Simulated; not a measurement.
## LuBi (Fm-3m): heat capacity C_V against temperature, fitted and tested on a withheld row

System: LuBi (Fm-3m), 1 Lu and 1 Bi in the cell. Cell as run: a = 4.337, b = 4.337, c = 4.337 Å, angles 60.0, 60.0, 60.0°, 2 atoms. From the study “LuBi (Fm-3m): phonons and vibrational spectra”.

Method: DFT PBEsol, scalar-relativistic, plane waves, PAW; PAW set soft_1. Settings shared by all rows: cutoff 420 eV, 12×12×12 k-mesh, 4×4×4 q-mesh, Methfessel-Paxton occupations, smearing width 0.2 eV, PAW set soft 1. The program's warnings: eigensolver not converged. Spin-orbit coupling is left out, which can matter for the heavy elements here. A phonon run warned that its eigensolver left some bands unconverged in a pass. These are harmonic frequencies at zero temperature: anharmonic shifts, linewidths and thermal expansion are left out.

Harmonic thermodynamic functions per atom, from the density of states. Interpolated from a 4×4×4 q mesh.

Computed values, one withheld:

```csv
temperature (K),heat capacity C_V (J/mol-atom/K)
0,0.00
50,15.02
100,21.61
200,24.03
300,?
400,24.71
500,24.79
600,24.84
700,24.87
800,24.88
900,24.90
1000,24.90
```

**Question.** What heat capacity C_V should the row at temperature = 300 K hold? Fit a suitable law to the other rows.

**Law.** At high temperature the harmonic heat capacity approaches 3R as C_V = 3R (1 − Θ²/20T² + b/T⁴), a parabola in 1/T², with Θ the second-moment Debye temperature. Only rows above 0.85 × 3R are used. In symbols, C_V = c0 + c1 w + c2 w², w = 10⁴/T², with heat capacity C_V in J/mol-atom/K.

**Fit.** Least squares on 9 rows gives c0 = 24.9421, c1 = -3.7532 and c2 = 0.42103.

```
temperature (K)         w  computed     fit  computed − fit
            100         1     21.61  21.610           0.000
            200      0.25     24.03  24.030           0.000
            400    0.0625     24.71  24.709           0.001
            500      0.04     24.79  24.793          -0.003
            600  0.027778     24.84  24.838           0.002
            700  0.020408     24.87  24.866           0.004
            800  0.015625     24.88  24.884          -0.004
            900  0.012346     24.90  24.896           0.004
           1000      0.01     24.90  24.905          -0.005
```

The intercept, 24.94, stands against 3R = 24.94 J/(mol K). From the linear term, Θ = √(−20 × 10⁴ c1 / c0) = 173 K.

**Prediction.** At temperature = 300 K, w = 0.11111, so the law predicts 24.530 J/mol-atom/K. The computed value is 24.53 J/mol-atom/K, within one unit of its last digit of the prediction. The row lies between fitted rows, so this is an interpolation. The miss is of the size of the rounding of the printed values.

Measured cost: 9.5 min on 4 threads of Arm Neoverse V1, shared host (DFPT phonons, PBEsol, LuBi, 2 atoms, k-mesh 12×12×12, cutoff 420 eV, q-mesh 4×4×4).

[Logs are printed without paths, hosts, clocks, repeated set-up lines and the standing remarks that a program may print on its own settings, such as how far it seeks lower states.]

[Hosts, paths, dates, database ids (printed as entryN), source tags and the programs' standing remarks are cut or masked in the printed files.]
